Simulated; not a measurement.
# SiC (F-43m): H_i (antibonding, by C), q = −1

How does the lattice of SiC (F-43m) respond to H_i (antibonding, by C) at charge −1, and which states lie at the filling edge? The model is a cell of 54 host atoms with 1 H put in.

Calculated with an electronic-structure code; plane-wave PAW DFT, r2SCAN; relaxation and single points of a defect supercell at fixed charge in a uniform background.

### 1. The starting structure

The cell holds 55 atoms: 27 Si, 27 C and 1 H. Its edges and angles: a = 8.964 Å, b = 8.964 Å, c = 8.964 Å, α = 60.0°, β = 60.0°, γ = 60.0°. It derives from SiC (space group F-43m). Nearest the centre at fractional (0.465, 0.465, 0.271): H55 at 0.00 Å, C28 at 1.07 Å, Si33 at 1.78 Å, Si45 at 1.78 Å, Si27 at 1.78 Å, C44 at 2.21 Å, C32 at 2.21 Å, C26 at 2.21 Å. The cell carries charge −1.

Structure file:

```xyz
55
Lattice="0.0000 6.3388 6.3388 6.3388 0.0000 6.3388 6.3388 6.3388 0.0000" Properties=species:S:1:pos:R:3 pbc="T T T"
Si    0.0000    0.0000    0.0000
C     1.0565    1.0565    1.0565
Si    2.1129    2.1129    0.0000
C     3.1694    3.1694    1.0565
Si    4.2259    4.2259    0.0000
C     5.2824    5.2824    1.0565
Si    2.1129    0.0000    2.1129
C     3.1694    1.0565    3.1694
Si    4.2259    2.1129    2.1129
C     5.2824    3.1694    3.1694
Si    6.3388    4.2259    2.1129
C     7.3953    5.2824    3.1694
Si    4.2259    0.0000    4.2259
C     5.2824    1.0565    5.2824
Si    6.3388    2.1129    4.2259
C     7.3953    3.1694    5.2824
Si    8.4518    4.2259    4.2259
C     9.5083    5.2824    5.2824
Si    0.0000    2.1129    2.1129
C     1.0565    3.1694    3.1694
Si    2.1129    4.2259    2.1129
C     3.1694    5.2824    3.1694
Si    4.2259    6.3388    2.1129
C     5.2824    7.3953    3.1694
Si    2.1129    2.1129    4.2259
C     3.1694    3.1694    5.2824
Si    4.2259    4.2259    4.2259
C     5.2824    5.2824    5.2824
Si    6.3388    6.3388    4.2259
C     7.3953    7.3953    5.2824
Si    4.2259    2.1129    6.3388
C     5.2824    3.1694    7.3953
Si    6.3388    4.2259    6.3388
C     7.3953    5.2824    7.3953
Si    8.4518    6.3388    6.3388
C     9.5083    7.3953    7.3953
Si    0.0000    4.2259    4.2259
C     1.0565    5.2824    5.2824
Si    2.1129    6.3388    4.2259
C     3.1694    7.3953    5.2824
Si    4.2259    8.4518    4.2259
C     5.2824    9.5083    5.2824
Si    2.1129    4.2259    6.3388
C     3.1694    5.2824    7.3953
Si    4.2259    6.3388    6.3388
C     5.2824    7.3953    7.3953
Si    6.3388    8.4518    6.3388
C     7.3953    9.5083    7.3953
Si    4.2259    4.2259    8.4518
C     5.2824    5.2824    9.5083
Si    6.3388    6.3388    8.4518
C     7.3953    7.3953    9.5083
Si    8.4518    8.4518    8.4518
C     9.5083    9.5083    9.5083
H     4.6668    4.6668    5.8979
```

Known beforehand: the electronic dielectric constant, 7.06, and the static one, 10.43, computed on the host (DFPT, PBEsol, on the r2SCAN cell), and a cell off the functional's own equilibrium shifts the ionic part.

The relaxed host is scaled by −3.0 % along all axes; the dielectric constants are those of the unstrained host.

The cell's shortest repeat is 9.0 Å.

### 2. Relaxing the atoms, r2SCAN

Each atom starts 0.05 Å or so off its site in a random direction: a symmetric start keeps its symmetry, and would miss off-centre moves and Jahn–Teller distortions. Forces are taken on a 2×2×2 shifted mesh. The cell holds 1 electron more than the neutral one, with a uniform background that keeps it neutral on the whole.

qm1.relax/input.yaml

```yaml
crystal:
  lattice:
    - [0.0, 2.11294736, 2.11294736]
    - [2.11294736, 0.0, 2.11294736]
    - [2.11294736, 2.11294736, 0.0]
  atoms:
    - { symbol: Si, position: [0.0, 0.0, 0.0] }
    - { symbol: C, position: [0.25, 0.25, 0.25] }
  supercell: [3, 3, 3]
  defects:
    - { interstitial: { symbol: H, position: [0.465221, 0.465221, 0.271005] } }
total_charge: -1
basis:
  ecutwfc: 500
  xc_grid: 2
hamiltonian:
  xc: r2scan
  pseudopotentials: { kind: paw, paw: { folder: soft_1 } }
kpoints:
  mp_grid: { grid: [2, 2, 2], shift: [0.5, 0.5, 0.5] }
scf:
  occupations: { method: fixed }
  max_iter: 60
output:
  forces: true
  charged_corrections: { epsilon: 7.06, static_epsilon: 10.43 }
relax:
  f_tol: 0.02
  max_steps: 80
  random_displacement: { amplitude: 0.05, seed: 4135 }
checkpoint:
  write: "../qm1.relax.run"
  compress: false
  write_wavefunctions: true
  write_every: 100000
```

Run with:

```bash
dft run input.yaml --threads 4 --pin off --max-ram 7536MiB --backend cpu --events-out ev --progress --plain --runs-dir out
```

Numbers of over 12 decimals in the logs are rounded to 6 here.

The log of the run:

```text
[... repeated set-up lines and file paths are left out, and long positions are rounded to six places ...]
Engine: dft, aarch64-unknown-linux-gnu
Pseudopotentials: kind: paw
Pseudopotential: Si, paw, valence charge 4, recommended cutoff 500 eV (meta_gga), soft_1/Si.paw
Pseudopotential: C, paw, valence charge 4, recommended cutoff 500 eV (meta_gga), soft_1/C.paw
Pseudopotential: H, paw, valence charge 1, recommended cutoff 500 eV (meta_gga), soft_1/H.paw
Functional definition: r2SCAN
  parameter k0 = 0.174
  parameter k1 = 0.065
  parameter a1 = 4.9479
  exchange = r2scan_x(k0 = k0, k1 = k1, a1 = a1)
  correlation = r2scan_c
Crystal: 55 atoms, lattice volume = 509.401 Å³
Basis set: ecut = 500 eV, 12939 PW (Γ), exchange–correlation on 144×144×144 points (8 copies of the dense FFT grid, shifted against one another)
Bands: 164, of which v1, the nominal top of the filled ones, is band 109 counted from 1 (108 counted from 0)
Symmetry: 1 space group operations
k-points: 4 of 8 (time reversal used)
Non-local potential: Si, projectors of the file, l = 0: 2, l = 1: 2, l = 2: 1
Non-local potential: C, projectors of the file, l = 0: 2, l = 1: 2, l = 2: 1
Non-local potential: H, projectors of the file, l = 0: 2, l = 1: 1
PAW form: soft (Blöchl's): semilocal exchange-correlation on the pseudo side does not see the compensation charge
PAW frozen core: Si, regenerated for the run's functional (the file was generated under x = pbe(κ = 0.804, μ = 0.219515), c = pbe(β = 0.066725))
PAW frozen core: C, regenerated for the run's functional (the file was generated under x = pbe(κ = 0.804, μ = 0.219515), c = pbe(β = 0.066725))
PAW one-centre angular grid: Si, 302 points (default); XC on 160 Gauss nodes
PAW one-centre angular grid: C, 302 points (default); XC on 219 of its mesh's 2255 points in the sphere
PAW one-centre angular grid: H, 302 points (default); XC on 160 Gauss nodes
Initial density: superposition of atomic densities (chi_scale 0.1, normalization cell, long waves kept (reshape's long-wave potential 0.01 eV rms))
Initial wavefunctions: pseudopotential atomic-orbital guess
Functional: x = r2scan, c = r2scan; τ floored in thin density (d = 2e-4 eV/Å³)
SCF iter   1: F=—  HF=-24092.839495 eV  |F-HF|=—  |Δ(HF+E_count)|=         —  Δρ=1.48e-1  dr2=1.31e2  dr2_τ=1.70e1  ethr=3.10e-3  ⟨swp⟩=5.0  Hψ=2298  notcnv=0  defer=201
preconditioner: auto → Resta (q_TF=auto, 2.368 Å⁻¹)  ε∞=3.8  [insulator: Δε(μ)=0.096 eV  Ē_g=14.551 eV  n_scr=112 (ndim 8)  ℏωp=24.3 eV  f_vac=0.000  ε∞_Penn≈3.8]
SCF iter   2: F=—  HF=-24059.536096 eV  |F-HF|=—  |Δ(HF+E_count)|=    3.33e1  Δρ=5.50e-2  dr2=1.46e1  dr2_τ=1.43e0  ethr=3.10e-3  ⟨swp⟩=3.2  Hψ=1450  notcnv=0  defer=202
SCF iter   3: F=—  HF=-24059.548643 eV  |F-HF|=—  |Δ(HF+E_count)|=   1.25e-2  Δρ=1.90e-2  dr2=1.14e0  dr2_τ=4.50e-2  ethr=3.10e-3  ⟨swp⟩=2.2  Hψ=1080  notcnv=0  defer=212
SCF iter   4: F=—  HF=-24059.812070 eV  |F-HF|=—  |Δ(HF+E_count)|=   2.63e-1  Δρ=1.83e-3  dr2=1.12e-2  dr2_τ=1.69e-3  ethr=5.25e-4  ⟨swp⟩=3.0  Hψ=905  notcnv=0  defer=212
SCF iter   5: F=—  HF=-24059.812871 eV  |F-HF|=—  |Δ(HF+E_count)|=   8.02e-4  Δρ=3.86e-4  dr2=7.79e-4  dr2_τ=8.09e-5  ethr=5.16e-6  ⟨swp⟩=3.0  Hψ=908  notcnv=0  defer=212
SCF iter   6: F=—  HF=-24059.813283 eV  |F-HF|=—  |Δ(HF+E_count)|=   4.12e-4  Δρ=1.02e-4  dr2=5.64e-5  dr2_τ=7.36e-6  ethr=3.57e-7  ⟨swp⟩=2.0  Hψ=988  notcnv=0  defer=212
SCF iter   7: F=-24059.813290 eV  HF=-24059.813289 eV  |F-HF|=4.88e-7  |Δ(HF+E_count)|=   6.39e-6  Δρ=2.49e-5  dr2=2.44e-6  dr2_τ=1.87e-7  ethr=4.59e-9  ⟨swp⟩=5.0  Hψ=2255  notcnv=0
SCF 1 converged in 7 iterations: F = -24059.813290 eV  dr2 = 2.44e-6
  greatest PAW one-centre occupation: 0.689 electrons in one spin orbital (limit 2), on the C atom at site 27 (counted from 0), in its partial waves of l = 0
relax step   1: F+E_penalty+E_count = -24059.81328986 eV  Δ(F+E_penalty+E_count) = +0.000e0 eV  max|allowed force component| = 4.302e0 eV/Å  Δτ_max = 0.0000 Å  (7 SCF iters, dr2 threshold 1.00e-5 eV, accepted)
[... the SCF cycles and remarks between the steps are left out from here to the last step ...]
relax step   2: F+E_penalty+E_count = -24061.49251917 eV  Δ(F+E_penalty+E_count) = -1.679e0 eV  max|allowed force component| = 2.245e0 eV/Å  Δτ_max = 0.0655 Å  (5 SCF iters, dr2 threshold 1.00e-4 eV, accepted)
relax step   3: F+E_penalty+E_count = -24062.07431647 eV  Δ(F+E_penalty+E_count) = -5.818e-1 eV  max|allowed force component| = 2.286e-1 eV/Å  Δτ_max = 0.0701 Å  (5 SCF iters, dr2 threshold 1.00e-4 eV, accepted)
relax step   4: F+E_penalty+E_count = -24062.09141210 eV  Δ(F+E_penalty+E_count) = -1.710e-2 eV  max|allowed force component| = 1.190e-1 eV/Å  Δτ_max = 0.0176 Å  (5 SCF iters, dr2 threshold 3.27e-6 eV, accepted)
relax step   5: F+E_penalty+E_count = -24062.09464760 eV  Δ(F+E_penalty+E_count) = -3.236e-3 eV  max|allowed force component| = 6.835e-2 eV/Å  Δτ_max = 0.0207 Å  (5 SCF iters, dr2 threshold 8.85e-7 eV, accepted)
relax step   6: F+E_penalty+E_count = -24062.09664553 eV  Δ(F+E_penalty+E_count) = -1.998e-3 eV  max|allowed force component| = 4.444e-2 eV/Å  Δτ_max = 0.0270 Å  (4 SCF iters, dr2 threshold 1.27e-6 eV, accepted)
relax step   7: F+E_penalty+E_count = -24062.10008004 eV  Δ(F+E_penalty+E_count) = -3.435e-3 eV  max|allowed force component| = 7.629e-2 eV/Å  Δτ_max = 0.0719 Å  (5 SCF iters, dr2 threshold 6.51e-7 eV, accepted)
relax step   8: F+E_penalty+E_count = -24062.09918111 eV  Δ(F+E_penalty+E_count) = +8.989e-4 eV  max|allowed force component| = 5.191e-1 eV/Å  Δτ_max = 0.1985 Å  (6 SCF iters, dr2 threshold 2.46e-6 eV, rejected (line search))
relax step   9: F+E_penalty+E_count = -24062.10842936 eV  Δ(F+E_penalty+E_count) = -8.349e-3 eV  max|allowed force component| = 1.182e-1 eV/Å  Δτ_max = 0.0992 Å  (6 SCF iters, accepted)
relax step  10: F+E_penalty+E_count = -24062.11712057 eV  Δ(F+E_penalty+E_count) = -8.691e-3 eV  max|allowed force component| = 2.197e-1 eV/Å  Δτ_max = 0.0973 Å  (4 SCF iters, dr2 threshold 1.40e-5 eV, accepted)
relax step  11: F+E_penalty+E_count = -24062.13952333 eV  Δ(F+E_penalty+E_count) = -2.240e-2 eV  max|allowed force component| = 2.292e-1 eV/Å  Δτ_max = 0.0869 Å  (4 SCF iters, dr2 threshold 4.83e-5 eV, accepted)
relax step  12: F+E_penalty+E_count = -24062.16977514 eV  Δ(F+E_penalty+E_count) = -3.025e-2 eV  max|allowed force component| = 1.656e-1 eV/Å  Δτ_max = 0.1016 Å  (4 SCF iters, dr2 threshold 5.25e-5 eV, accepted)
relax step  13: F+E_penalty+E_count = -24062.19149550 eV  Δ(F+E_penalty+E_count) = -2.172e-2 eV  max|allowed force component| = 1.508e-1 eV/Å  Δτ_max = 0.1955 Å  (5 SCF iters, dr2 threshold 1.43e-5 eV, accepted)
relax step  14: F+E_penalty+E_count = -24062.21898276 eV  Δ(F+E_penalty+E_count) = -2.749e-2 eV  max|allowed force component| = 2.579e-1 eV/Å  Δτ_max = 0.1790 Å  (5 SCF iters, dr2 threshold 1.19e-5 eV, accepted)
relax step  15: F+E_penalty+E_count = -24062.28671104 eV  Δ(F+E_penalty+E_count) = -6.773e-2 eV  max|allowed force component| = 8.691e-1 eV/Å  Δτ_max = 0.1531 Å  (5 SCF iters, dr2 threshold 5.52e-5 eV, accepted)
relax step  16: F+E_penalty+E_count = -24062.59159019 eV  Δ(F+E_penalty+E_count) = -3.049e-1 eV  max|allowed force component| = 2.098e0 eV/Å  Δτ_max = 0.1989 Å  (5 SCF iters, dr2 threshold 1.00e-4 eV, accepted)
relax step  17: F+E_penalty+E_count = -24063.17325722 eV  Δ(F+E_penalty+E_count) = -5.817e-1 eV  max|allowed force component| = 2.277e0 eV/Å  Δτ_max = 0.1947 Å  (5 SCF iters, dr2 threshold 1.00e-4 eV, accepted)
relax step  18: F+E_penalty+E_count = -24063.57323823 eV  Δ(F+E_penalty+E_count) = -4.000e-1 eV  max|allowed force component| = 1.397e0 eV/Å  Δτ_max = 0.1943 Å  (5 SCF iters, dr2 threshold 1.00e-4 eV, accepted)
relax step  19: F+E_penalty+E_count = -24063.82437203 eV  Δ(F+E_penalty+E_count) = -2.511e-1 eV  max|allowed force component| = 1.144e0 eV/Å  Δτ_max = 0.1947 Å  (5 SCF iters, dr2 threshold 1.00e-4 eV, accepted)
relax step  20: F+E_penalty+E_count = -24063.96355230 eV  Δ(F+E_penalty+E_count) = -1.392e-1 eV  max|allowed force component| = 1.598e-1 eV/Å  Δτ_max = 0.0687 Å  (5 SCF iters, dr2 threshold 1.00e-4 eV, accepted)
relax step  21: F+E_penalty+E_count = -24063.96626329 eV  Δ(F+E_penalty+E_count) = -2.711e-3 eV  max|allowed force component| = 1.640e-2 eV/Å  Δτ_max = 0.0055 Å  (4 SCF iters, dr2 threshold 1.60e-6 eV, accepted)
iter 1 solved again at ethr=4.41e-10 eV; its pass at ethr=3.10e-3 eV (dr2=9.61e-7 eV) is discarded
SCF iter   1: F=—  HF=-24063.966263 eV  |F-HF|=—  |Δ(HF+E_count)|=         —  Δρ=1.55e-5  dr2=9.61e-7  dr2_τ=8.26e-8  ethr=4.41e-10  ⟨swp⟩=1.0  Hψ=1544  notcnv=0  defer=212
SCF iter   2: F=—  HF=-24063.966263 eV  |F-HF|=—  |Δ(HF+E_count)|=   1.22e-7  Δρ=9.17e-6  dr2=3.21e-7  dr2_τ=6.97e-9  ethr=4.41e-10  ⟨swp⟩=2.0  Hψ=834  notcnv=0  defer=212
SCF iter   3: F=-24063.966263 eV  HF=-24063.966263 eV  |F-HF|=2.55e-9  |Δ(HF+E_count)|=   1.26e-7  Δρ=1.53e-6  dr2=9.86e-9  dr2_τ=1.96e-9  ethr=4.59e-11  ⟨swp⟩=3.0  Hψ=2276  notcnv=0
SCF 22 converged in 3 iterations: F = -24063.966263 eV  dr2 = 9.86e-9
relax step  22: F+E_penalty+E_count = -24063.96626348 eV  Δ(F+E_penalty+E_count) = -1.867e-7 eV  max|allowed force component| = 1.647e-2 eV/Å  Δτ_max = 0.0000 Å  (3 SCF iters, accepted)
NSCF: frozen V_eff on 4 k-points
the band table was solved once a step of the walk had ended and its energy, with any forces and stress, was formed, with the checks that follow a solve (3942 applications of the Hamiltonian). They found nothing against the state; [...]
iter 1 solved again at ethr=4.53e-12 eV; its pass at ethr=3.10e-3 eV (dr2=9.88e-9 eV) is discarded
SCF iter   1: F=—  HF=-24063.966263 eV  |F-HF|=—  |Δ(HF+E_count)|=         —  Δρ=1.53e-6  dr2=9.86e-9  dr2_τ=1.96e-9  ethr=4.53e-12  ⟨swp⟩=1.0  Hψ=1828  notcnv=0
SCF iter   2: F=-24063.966263 eV  HF=-24063.966263 eV  |F-HF|=1.69e-9  |Δ(HF+E_count)|=   2.48e-9  Δρ=9.01e-7  dr2=3.29e-9  dr2_τ=9.03e-11  ethr=4.52e-12  ⟨swp⟩=3.0  Hψ=1464  notcnv=0
SCF 23 converged in 2 iterations: F = -24063.966263 eV  dr2 = 3.29e-9
NSCF: frozen V_eff on 4 k-points
the band table was solved once a step of the walk had ended and its energy, with any forces and stress, was formed, with the checks that follow a solve (2453 applications of the Hamiltonian). They found nothing against the state; [...]
SCF converged after 2 iterations
Free energy (F): -24063.966263 eV
Harris-Foulkes:  -24063.966263 eV  (|F-HF|=1.69e-9)
Internal energy: -24063.966263 eV  (E = F + TS)
E sigma→0 (E₀):  -24063.966263 eV
Fermi energy:    10.949108 eV
--- Per-component energies (eV) ---
  E_band       = 910.500954
  E_kinetic    = 3794.241278
  E_local      = -2406.611670  (includes V_loc(G=0)·N_el)
  E_nonlocal   = 1221.046633
  E_hartree    = 848.437700
  E_xc         = -2809.935618
  E_vxc        = -3279.596943  (∫ρ·V_xc dr)
  E_paw        = -16751.326402  (= ΣΔE_a)
  E_vpaw       = -267.590124  (= ΣTr[D̂ρ^β])
  E_aug_tail   = 0.000289  (compensation charges beyond the density's cutoff)
  E_vtau       = 152.136008  (kinetic-family band-sum trace: ∫τ·v_τ [+ j·A + Jᵃ·Aᵃ] dr)
  E_ewald      = -7957.085886
  E_core_change = -2.732589  (= ΣΔE_core)
  E_smearing   = -0.000000  (= −TS)
  E_closure    = 0.000000  (closes the sum)
  E_deformation_potential = -19.868776  (in the stress; not in F)
  Σ components = -24063.966263   (vs F -24063.966263, Δ=0.00e0)
--- Forces (eV/Å), atoms counted from 1 ---
  atom   1  Si     0.00481017     0.00404362    -0.00119407
  atom   2  C      0.00151060     0.00225280    -0.01290369
  [... 23 atoms left out ...]
  atom  26  C      0.00316455     0.00219745     0.00802791
  atom  27  Si    -0.00385004    -0.00345401    -0.00207118
  atom  28  C      0.00286829     0.00275935    -0.00976598
  [... 2 atoms left out ...]
  atom  31  Si    -0.00273933    -0.00289274    -0.00494860
  atom  32  C      0.00192552    -0.00965894     0.00091120
  atom  33  Si    -0.01151284     0.00339230     0.00463266
  [... 10 atoms left out ...]
  atom  44  C     -0.01047524     0.00241693    -0.00003898
  atom  45  Si     0.00363426    -0.01104067     0.00477739
  [... 3 atoms left out ...]
  atom  49  Si     0.00941466     0.00916870    -0.00686836
  [... 5 atoms left out ...]
  atom  55  H     -0.00222358    -0.00260600    -0.00071469
  max |Σ_I F_I| component: 6.15e-3 eV/Å
--- Charged-cell corrections in eV (Makov–Payne, q = -1.000 e, ε = 10.430) ---
  F (periodic)     = -24063.966263  (uncorrected; the corrections below are reported, never added to it)
  E_corr1          = +0.249646  (monopole, q²α_M/2εL)
  F Makov-Payne    = -24063.716618  (F + E_corr1; no measured alignment; for a localised charge, not one spread in a band: unchecked)
  no potential alignment in this run, which stands beside a crystal: run the host's input off dft write-host-input, and read the two finished runs by dft place-levels (neither reads a slab, a wire or a sheet, whose cell leaves a vacuum)
--- Band table (eV) ---
  k-point 0: bands = ["-6.2755", "-5.0985", "-4.4091", "-4.3080", [... 156 left out ...] "20.1027", "20.1028", "20.1386", "20.2726"]
  k-point 1: bands = ["-5.8782", "-5.4824", "-5.0828", "-4.7276", [... 156 left out ...] "19.8672", "19.8995", "20.0081", "20.1701"]
  [... further k-points left out ...]
--- Relaxed structure (22 steps of the walk, 21 accepted, 0 SCFs on fresh bases) ---
  F+E_penalty+E_count = -24063.96626348 eV   max|allowed force component| = 1.647e-2 eV/Å
  atoms:
    - { symbol: Si, position: [-0.002236, -0.003311, 0.000926] }
    - { symbol: C, position: [0.081373, 0.080305, 0.083898] }
    [... 23 atoms left out ...]
    - { symbol: C, position: [0.414683, 0.413608, 0.083766] }
    - { symbol: Si, position: [0.330813, 0.329741, 0.334370] }
    - { symbol: C, position: [0.410913, 0.409847, 0.420844] }
    [... 2 atoms left out ...]
    - { symbol: Si, position: [0.330829, 0.664233, -0.000127] }
    - { symbol: C, position: [0.410929, 0.750709, 0.079982] }
    - { symbol: Si, position: [0.339481, 0.660851, 0.330993] }
    [... 10 atoms left out ...]
    - { symbol: C, position: [0.751771, 0.409870, 0.079979] }
    - { symbol: Si, position: [0.661916, 0.338418, 0.330990] }
    [... 3 atoms left out ...]
    - { symbol: Si, position: [0.661924, 0.660859, 0.008507] }
    [... 5 atoms left out ...]
    - { symbol: H, position: [0.581280, 0.580211, 0.250392] }
```

Elapsed: 7 min, on 4 threads of Arm Neoverse V1, shared host; peak memory 2.6 GiB.

The steps of the relaxation:

| step | energy less that of the first step (eV) | largest force component (eV/Å) |
| --- | --- | --- |
| 1 | 0.0000 | 4.3024 |
| 2 | -1.6792 | 2.2454 |
| 3 | -2.2610 | 0.2286 |
| 4 | -2.2781 | 0.1190 |
| 5 | -2.2814 | 0.0684 |
| 6 | -2.2834 | 0.0444 |
| 7 | -2.2868 | 0.0763 |
| 8 | -2.2859 | 0.5191 |
| 9 | -2.2951 | 0.1182 |
| 10 | -2.3038 | 0.2197 |
| 11 | -2.3262 | 0.2292 |
| 12 | -2.3565 | 0.1656 |
| 13 | -2.3782 | 0.1508 |
| 14 | -2.4057 | 0.2579 |
| 15 | -2.4734 | 0.8691 |
| 16 | -2.7783 | 2.0982 |
| 17 | -3.3600 | 2.2774 |
| 18 | -3.7599 | 1.3970 |
| 19 | -4.0111 | 1.1443 |
| 20 | -4.1503 | 0.1598 |
| 21 | -4.1530 | 0.0164 |
| 22 | -4.1530 | 0.0165 |

Relaxation step 8 was tried and not accepted.

The atoms that moved most (Å, from the sites as typed, ahead of the random displacement, the mean shift of all atoms taken out):

| atom | dx | dy | dz | length |
| --- | --- | --- | --- | --- |
| H55 | 0.605 | 0.605 | 1.470 | 1.701 |
| Si51 | -0.047 | -0.047 | -0.063 | 0.092 |
| C28 | -0.010 | -0.010 | -0.074 | 0.076 |
| Si49 | 0.023 | 0.023 | -0.061 | 0.070 |
| C32 | -0.010 | -0.058 | -0.026 | 0.065 |
| C44 | -0.058 | -0.011 | -0.026 | 0.065 |
| Si45 | 0.024 | -0.045 | 0.008 | 0.052 |
| Si33 | -0.045 | 0.024 | 0.007 | 0.052 |

The largest force component ends at 0.0165 eV/Å, within the tolerance of 0.02 eV/Å. The energy fell by 4.15 eV, counted from the randomly displaced start.

Neighbours of H55 at the end:

| atom | distance (Å) |
| --- | --- |
| Si51 | 1.767 |
| Si45 | 1.770 |
| Si33 | 1.770 |
| Si49 | 1.770 |
| C28 | 2.160 |
| C44 | 2.160 |
| C32 | 2.160 |
| C46 | 2.161 |
| C34 | 2.161 |
| C50 | 2.161 |

[end of part 1 of 2]

[Logs are printed without paths, hosts, clocks, repeated set-up lines and the standing remarks that a program may print on its own settings, such as how far it seeks lower states.]

[Hosts, paths, dates, database ids (printed as entryN), source tags and the programs' standing remarks are cut or masked in the printed files.]

[A defect's name tells the site on which it was built; relaxed atoms can leave that site.]

[For some hosts the program warned that the k-mesh of the response run may be too coarse for force constants and the static dielectric constant; such warnings are not shown here.]
